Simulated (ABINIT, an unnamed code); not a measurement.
An input for ABINIT 10.8.3.22 (patched build) (Li2HN (R3m)):

```
acell 3*1.0 Angstrom
rprim 
  1.801550854310 1.040125870694 3.032341226900
  -1.801550854310 1.040125870694 3.032341226900
  0.000000000000 -2.080251741389 3.032341226900
ntypat 3
znucl 3 1 7
natom 4
typat 1 1 2 3
xred 
  0.282210000000 0.282210000000 0.282210000000
  0.747246000000 0.747246000000 0.747246000000
  0.088517000000 0.088517000000 0.088517000000
  0.975026000000 0.975026000000 0.975026000000
pp_dirpath "pseudos"
pseudos "Li.upf, H.upf, N.upf"
ecut 36
ngkpt 4 4 4
nshiftk 1
shiftk 0 0 0
kptopt 1
chksymbreak 0
iscf -2
irdden 1
istwfk *1
nband 91
nbdbuf 8
tolwfr 1e-09
nstep 60
prtvol 0
indata_prefix "in"
outdata_prefix "out"
tmpdata_prefix "tmp"
```

```sh
abinit run.abi > log
```

How long will it take on 1 MPI rank of Intel Xeon Platinum 8559C (Emerald Rapids), shared host, and how much memory?

It took 52 s; on shared hardware allow 26 s to 1.7 min. Peak host memory was 0.1 GiB.

[Paths, hosts, dates, memory and timing lines, banners, echoed tables and standing remarks are left out of the program output.]

[Logs are printed without paths, hosts, clocks, repeated set-up lines and the standing remarks that a program may print on its own settings, such as how far it seeks lower states.]

[Runs of the session that timed out or met a known fault of the program may be left out.]

[Hosts, paths, dates, database ids (printed as entryN), source tags and the programs' standing remarks are cut or masked in the printed files.]

[G0W0 gaps are taken among the corrected bands and points alone; a level outside them can change the order at an edge.]

[Where the unnamed code stands beside ABINIT at settings called matched, ABINIT's density can come from a denser mesh and the files from another edition; pairs whose starting gaps differed by over 0.03 eV were left out, so agreement reads better than it is.]
